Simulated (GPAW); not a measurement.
# TlBr: what the settings do to the optical spectrum

How far do the settings move the optical read-outs of TlBr?

Method: DFT, PBE, plane-wave PAW (GPAW data sets), scalar-relativistic, RPA, optical limit, in GPAW 26.7.0.

### 1. Set-up

It takes space group Pm-3m (No. 221, cubic). The conventional cell has a = 3.980 Å, b = 3.980 Å, c = 3.980 Å, α = 90.00°, β = 90.00°, γ = 90.00°. Nearest to Tl lie 8 Br at 3.45 Å. Nearest to Br lie 8 Tl at 3.45 Å. Farther neighbours and most contacts between anions are not listed.

Structure file:

```
Tl Br
1.0
     3.98000    0.00000    0.00000
     0.00000    3.98000    0.00000
     0.00000    0.00000    3.98000
Tl Br
1 1
Direct
  0.00000 0.00000 0.00000
  0.50000 0.50000 0.50000
```

### 2. Ground state

The self-consistent density comes first; it also tells whether there is a gap, which decides the occupations and the need for a Drude term.

This step: DFT, PBE, plane-wave PAW (GPAW data sets), scalar-relativistic, ground state (GPAW 26.7.0).

Contents of gs.py:

```python
from ase import Atoms
from ase.dft.bandgap import bandgap
from gpaw import GPAW, PW, FermiDirac

atoms = Atoms(['Tl', 'Br'],
              cell=[[3.980000000000, 0.000000000000, 0.000000000000],
                    [0.000000000000, 3.980000000000, 0.000000000000],
                    [0.000000000000, 0.000000000000, 3.980000000000]],
              scaled_positions=[[0.000000000000, 0.000000000000, 0.000000000000],
                                [0.500000000000, 0.500000000000, 0.500000000000]],
              pbc=[True, True, True])
atoms.calc = GPAW(mode=PW(500), xc='PBE', kpts={'size': (6, 6, 6), 'gamma': True},
                  occupations=FermiDirac(0.05), maxiter=150, txt='gs.txt')
print('energy (eV)', atoms.get_potential_energy())
print('Fermi level (eV)', atoms.calc.get_fermi_level())
print('valence electrons', atoms.calc.get_number_of_electrons())
print('gap (eV)', bandgap(atoms.calc, output=None)[0])
print('direct gap (eV)', bandgap(atoms.calc, direct=True, output=None)[0])
atoms.calc.write('gs.gpw')
```

On the command line:

```bash
$ OMP_NUM_THREADS=1 python gs.py
```

Numbers of over 12 decimals in the logs are rounded to 6 here.

The log of the run:

```text
__  _  _
 | _ |_)|_||  |
 |__||  | ||/\| - 26.7.0

Versions:
  Python: 3.12.14
  ASE:    3.29.0
  Numpy:  2.5.5
  Scipy:  1.18.1
  Libxc:  7.0.0

Input parameters:
  mode=PW(ecut=500.0),
  kpts=MonkhorstPack(size=(6, 6, 6), gamma=True),
  maxiter=150,
  occupations=Occupations(name='fermi-dirac', width=0.05, fixmagmom=False),
  xc=XC(name='PBE')

Diagonalizing LCAO Hamiltonian
Converting LCAO to pw mode
   .---------.
[...]
|          2 |        -6.949 |     2.000 |
|          3 |        -6.776 |     2.000 |
[...]
|         11 |        10.333 |     0.000 |
|         12 |        10.333 |     0.000 |

Gap: 1.810 eV
Transition (v -> c):
  (s=0, k=10, n=9, [0.50, 0.00, 0.00]) -> (s=0, k=10, n=10, [0.50, 0.00, 0.00])
No difference between direct/indirect transitions

--- standard output ---
energy (eV) -5.754212
Fermi level (eV) 4.070958
valence electrons 20.0
gap (eV) 1.809987
direct gap (eV) 1.809987
[key lines of the parts left out:]
Converged in 8 steps
Free energy:      -5.754212
dipole moment: (-16.491846, -16.491846, -16.491846)  # |e|*Ang
```

The job ended after 6.1 s (1 thread of Arm Neoverse V2, shared host; peak memory 0.14 GiB).

This step gave:

```
energy                 : -5.754 eV
Fermi energy           : 4.071 eV
gap on the k-mesh      : 1.810 eV
direct gap on the mesh : 1.810 eV
electrons              : 20
```

There is a gap, 1.81 eV on this mesh (points off the mesh can give less), so no carriers' term is needed.

### 3. Bands for the response

At the fixed density, many empty bands are solved on the mesh of the response, since the spectrum sums over them.

This step: DFT, PBE, plane-wave PAW (GPAW data sets), scalar-relativistic, bands at fixed density (GPAW 26.7.0).

Contents of nscf.py:

```python
from ase.dft.bandgap import bandgap
from gpaw import GPAW, FermiDirac

calc = GPAW('gs.gpw').fixed_density(kpts={'size': (9, 9, 9), 'gamma': True}, nbands=48, convergence={'bands': 42},
                                    occupations=FermiDirac(0.001), txt='nscf.txt')
print('gap (eV)', bandgap(calc, output=None)[0])
print('direct gap (eV)', bandgap(calc, direct=True, output=None)[0])
print('top band over the Fermi level (eV)', min(calc.get_eigenvalues(kpt=k)[41] for k in range(len(calc.get_ibz_k_points()))) - calc.get_fermi_level())
calc.write('full.gpw', mode='all')
```

On the command line:

```bash
$ OMP_NUM_THREADS=1 python nscf.py
```

The log of the run:

```text
Diagonalizing LCAO Hamiltonian
Converting LCAO to pw mode
convergence criteria:
- Maximum integral of absolute [eigenst]ate change: 4e-08 eV^2 / valence electron
maximum number of iterations: 150

SCF iterations
|iter     |      energy | eigst |  dens |
|iter:   1||             | +3.69 |       |
|iter:   2||             | +2.32 |       |
|iter:   3||             | +1.36 |       |
[...]
|iter:  12||             | -6.35 |       |
|iter:  13||             | -6.99 |       |
|iter:  14||             | -7.41c|       |
SCF steps: 14
  __  _  _
 | _ |_)|_||  |
 |__||  | ||/\| - 26.7.0

Versions:
  Python: 3.12.14
  ASE:    3.29.0
  Numpy:  2.5.5
  Scipy:  1.18.1
  Libxc:  7.0.0

Input parameters:
  mode=PW(ecut=500.0),
  convergence={'bands': 42},
  gpts=array([21, 21, 21]),
  kpts=MonkhorstPack(size=(9, 9, 9), gamma=True),
  maxiter=150,
  nbands=48,
  occupations=Occupations(name='fermi-dirac', width=0.001, fixmagmom=False),
  parallel={},
  xc=XC(name='PBE')

--- standard output ---
gap (eV) 2.091074
direct gap (eV) 2.091074
top band over the Fermi level (eV) 31.132314
```

It took 54 s on 1 thread; peak memory 0.2 GiB.

Numbers from this step:

| Item | Value |
| --- | --- |
| gap on the k-mesh | 2.091 eV |
| direct gap on the mesh | 2.091 eV |

### 4. Dielectric function, RPA

Local fields let the induced charge screen the field inside the cell, which as a rule lowers ε, most along directions where the density is uneven.

This step: DFT, PBE, plane-wave PAW (GPAW data sets), scalar-relativistic, RPA, optical limit (GPAW 26.7.0).

Contents of df.py:

```python
from gpaw.response.df import DielectricFunction

df = DielectricFunction('full.gpw', frequencies={'type': 'nonlinear', 'domega0': 0.03, 'omega2': 8},
                        ecut=60,
                        eta=0.1,
                        nbands=42,
                        txt='df.txt')
for direction in ['x']:
    df.get_dielectric_function(xc='RPA', direction=direction, filename=f'df_{direction}.csv')
```

On the command line:

```bash
$ OMP_NUM_THREADS=1 python df.py
```

The log of the run:

```text
Using integrator: PointIntegrator
NonLinearFrequencyDescriptor(from 0.000 to 49.462 eV, 464 points)
Nonperiodic BCs:  [False False False]
Using integrator: PointIntegrator
NonLinearFrequencyDescriptor(from 0.000 to 49.462 eV, 464 points)
Nonperiodic BCs:  [False False False]

Calculating chi0 body with:
    Ground state adapter containing:
    Number of spins: 1
    Number of kpoints: 729
    Number of irreducible kpoints: 35
    Number of completely occupied states: 10
    Number of partially occupied states: 10

    Linear response parametrization:
    q_c: [0.0, 0.0, 0.0]
[...]
Calculating chi0 optical extensions with:
    Ground state adapter containing:
    Number of spins: 1
    Number of kpoints: 729
    Number of irreducible kpoints: 35
    Number of completely occupied states: 10
    Number of partially occupied states: 10

    Linear response parametrization:
    Number of frequency points: 464
    Planewave cutoff: 60.0
    Number of bands: 42
    Number of planewaves: 81
    Broadening (eta): 0.1
Integrating chi0 head and wings.

Symmetries of q_c:
    Direct symmetries (Uq -> q): 48
    Indirect symmetries (TUq -> q): 0
In total 48 allowed symmetries.

35 groups of equivalent kpoints. 95.198903% reduction.

Integral kind: spectral function wings
```

Wall time 8.2 s (1 thread); peak memory 0.36 GiB.

This step gave:

```
electronic dielectric constant ε∞, mean over x, y and z (by symmetry where fewer were run) : 5.618
main peak of Im epsilon, first axis                                                        : 4.833 eV
centre of weight of the strongest loss peak in the window                                  : 17.59 eV
```

Values under the direct gap are tails of Lorentzian lines. Im ε, E ∥ x against photon energy; read off at these points:

| photon energy (eV) | Im ε, E ∥ x |
| --- | --- |
| 0.00 | 0 |
| 0.50 | 0.0232 |
| 1.00 | 0.0532 |
| 1.50 | 0.109 |
| 2.00 | 0.570 |
| 2.50 | 1.50 |
| 3.00 | 2.30 |
| 3.50 | 3.95 |
| 4.00 | 6.69 |
| 4.50 | 7.57 |
| 4.84 | 12.1 |
| 5.00 | 10.1 |
| 5.50 | 7.47 |
| 6.00 | 4.48 |
| 6.12 | 5.30 |
| 6.50 | 4.06 |
| 6.60 | 4.39 |
| 7.00 | 3.33 |
| 7.50 | 2.29 |
| 8.00 | 1.14 |
| 8.50 | 2.23 |
| 9.00 | 1.90 |
| 9.50 | 2.43 |
| 10.00 | 2.12 |
| 10.50 | 0.899 |
| 11.00 | 1.20 |
| 11.50 | 1.21 |
| 12.00 | 0.897 |
| 12.50 | 0.939 |
| 13.00 | 0.893 |
| 13.50 | 1.33 |
| 14.00 | 1.23 |
| 14.50 | 1.11 |
| 15.00 | 0.979 |
| 15.50 | 1.14 |
| 16.00 | 0.978 |
| 16.50 | 1.31 |
| 17.00 | 0.643 |
| 17.50 | 0.442 |
| 18.00 | 0.409 |
| 18.50 | 0.456 |
| 19.00 | 0.418 |
| 19.50 | 0.440 |
| 20.00 | 0.437 |
| 20.50 | 0.395 |
| 21.00 | 0.390 |
| 21.50 | 0.397 |

The most distinct maxima of the Im ε, E ∥ x lie at 4.84 and 9.55 eV, the highest at 4.84 eV. 

### 5. ALDA kernel

ALDA on top of RPA lets exchange and correlation respond too.

This step: DFT, PBE, plane-wave PAW (GPAW data sets), scalar-relativistic, linear-response TDDFT with the ALDA kernel, optical limit (GPAW 26.7.0).

df.py, as its differences from that of step 4:

```diff
@@ -8,2 +8,2 @@
 for direction in ['x']:
-    df.get_dielectric_function(xc='RPA', direction=direction, filename=f'df_{direction}.csv')
+    df.get_dielectric_function(xc='ALDA', direction=direction, filename=f'df_{direction}.csv')
```

On the command line:

```bash
$ OMP_NUM_THREADS=1 python df.py
```

The log of the run:

```text
Using integrator: PointIntegrator
NonLinearFrequencyDescriptor(from 0.000 to 49.462 eV, 464 points)
Nonperiodic BCs:  [False False False]
Using integrator: PointIntegrator
NonLinearFrequencyDescriptor(from 0.000 to 49.462 eV, 464 points)
Nonperiodic BCs:  [False False False]

Calculating chi0 body with:
    Ground state adapter containing:
    Number of spins: 1
    Number of kpoints: 729
    Number of irreducible kpoints: 35
    Number of completely occupied states: 10
    Number of partially occupied states: 10

    Linear response parametrization:
    q_c: [0.0, 0.0, 0.0]
[...]
Calculating chi0 optical extensions with:
    Ground state adapter containing:
    Number of spins: 1
    Number of kpoints: 729
    Number of irreducible kpoints: 35
    Number of completely occupied states: 10
    Number of partially occupied states: 10

    Linear response parametrization:
    Number of frequency points: 464
    Planewave cutoff: 60.0
    Number of bands: 42
    Number of planewaves: 81
    Broadening (eta): 0.1
Integrating chi0 head and wings.

Symmetries of q_c:
    Direct symmetries (Uq -> q): 48
    Indirect symmetries (TUq -> q): 0
In total 48 allowed symmetries.

35 groups of equivalent kpoints. 95.198903% reduction.

Integral kind: spectral function wings
```

It took 10 s on 1 thread; peak memory 0.88 GiB.

This step gave:

- electronic dielectric constant ε∞, mean over x, y and z (by symmetry where fewer were run): 5.965
- main peak of Im epsilon, first axis: 4.785 eV
- centre of weight of the strongest loss peak in the window: 17.50 eV

The runs together. Table of Im ε by photon energy; read off at these points:

| photon energy (eV) | base run | ALDA kernel |
| --- | --- | --- |
| 0.00 | 0 | 0 |
| 0.50 | 0.0232 | 0.0255 |
| 1.00 | 0.0532 | 0.0587 |
| 1.50 | 0.109 | 0.121 |
| 2.00 | 0.570 | 0.624 |
| 2.50 | 1.50 | 1.67 |
| 3.00 | 2.30 | 2.61 |
| 3.50 | 3.95 | 4.58 |
| 4.00 | 6.69 | 7.91 |
| 4.50 | 7.57 | 8.39 |
| 4.79 | 11.9 | 12.9 |
| 4.84 | 12.1 | 12.8 |
| 5.00 | 10.1 | 10.3 |
| 5.50 | 7.47 | 7.48 |
| 6.00 | 4.48 | 4.62 |
| 6.12 | 5.30 | 5.36 |
| 6.50 | 4.06 | 4.19 |
| 6.60 | 4.39 | 4.42 |
| 7.00 | 3.33 | 3.37 |
| 7.50 | 2.29 | 2.25 |
| 8.00 | 1.14 | 1.24 |
| 8.50 | 2.23 | 2.72 |
| 9.00 | 1.90 | 2.34 |
| 9.50 | 2.43 | 3.05 |
| 10.00 | 2.12 | 2.33 |
| 10.50 | 0.899 | 0.877 |
| 11.00 | 1.20 | 1.23 |
| 11.50 | 1.21 | 1.32 |
| 12.00 | 0.897 | 0.898 |
| 12.50 | 0.939 | 1.05 |
| 13.00 | 0.893 | 0.995 |
| 13.50 | 1.33 | 1.60 |
| 14.00 | 1.23 | 1.26 |
| 14.50 | 1.11 | 1.19 |
| 15.00 | 0.979 | 1.03 |
| 15.50 | 1.14 | 1.16 |
| 16.00 | 0.978 | 0.983 |
| 16.50 | 1.31 | 1.13 |
| 17.00 | 0.643 | 0.539 |
| 17.50 | 0.442 | 0.412 |
| 18.00 | 0.409 | 0.406 |
| 18.50 | 0.456 | 0.461 |
| 19.00 | 0.418 | 0.445 |
| 19.50 | 0.440 | 0.463 |
| 20.00 | 0.437 | 0.439 |
| 20.50 | 0.395 | 0.383 |
| 21.00 | 0.390 | 0.376 |
| 21.50 | 0.397 | 0.370 |

ε∞ goes from 5.62 to 5.97, the main peak goes from 4.83 to 4.79 eV and the centre of weight of the strongest loss peak goes from 17.6 to 17.5 eV, at about the same cost with the bands' step included (this step alone took 10 s, against 8.2 s).

### 6. Summary of results

| Item | Value |
| --- | --- |
| electronic dielectric constant ε∞, mean over x, y and z (by symmetry where fewer were run) (RPA) | 5.62 |
| main peak of Im epsilon, first axis | 4.83 eV |
| centre of weight of the strongest loss peak in the window, first axis | 17.6 eV |

In words: ε∞ moves in “ALDA kernel” (+6 %). On the mesh the gap is 2.09 eV and the least direct gap 2.09 eV. In the base spectrum excitons and phonon-assisted transitions are missing; PBE gaps are as a rule too small, which pulls the onset down and ε∞ up, while the missing spin-orbit coupling works the other way with such heavy atoms. Spin-orbit coupling is left out although heavy atoms are present. The sum runs over mesh points, so small or evenly spaced maxima can still be ripples of the mesh.

[Machine, clock and banner lines and Python warnings are left out of the logs.]

[Logs are printed without paths, hosts, clocks, repeated set-up lines and the standing remarks that a program may print on its own settings, such as how far it seeks lower states.]

[Hosts, paths, dates, database ids (printed as entryN), source tags and the programs' standing remarks are cut or masked in the printed files.]
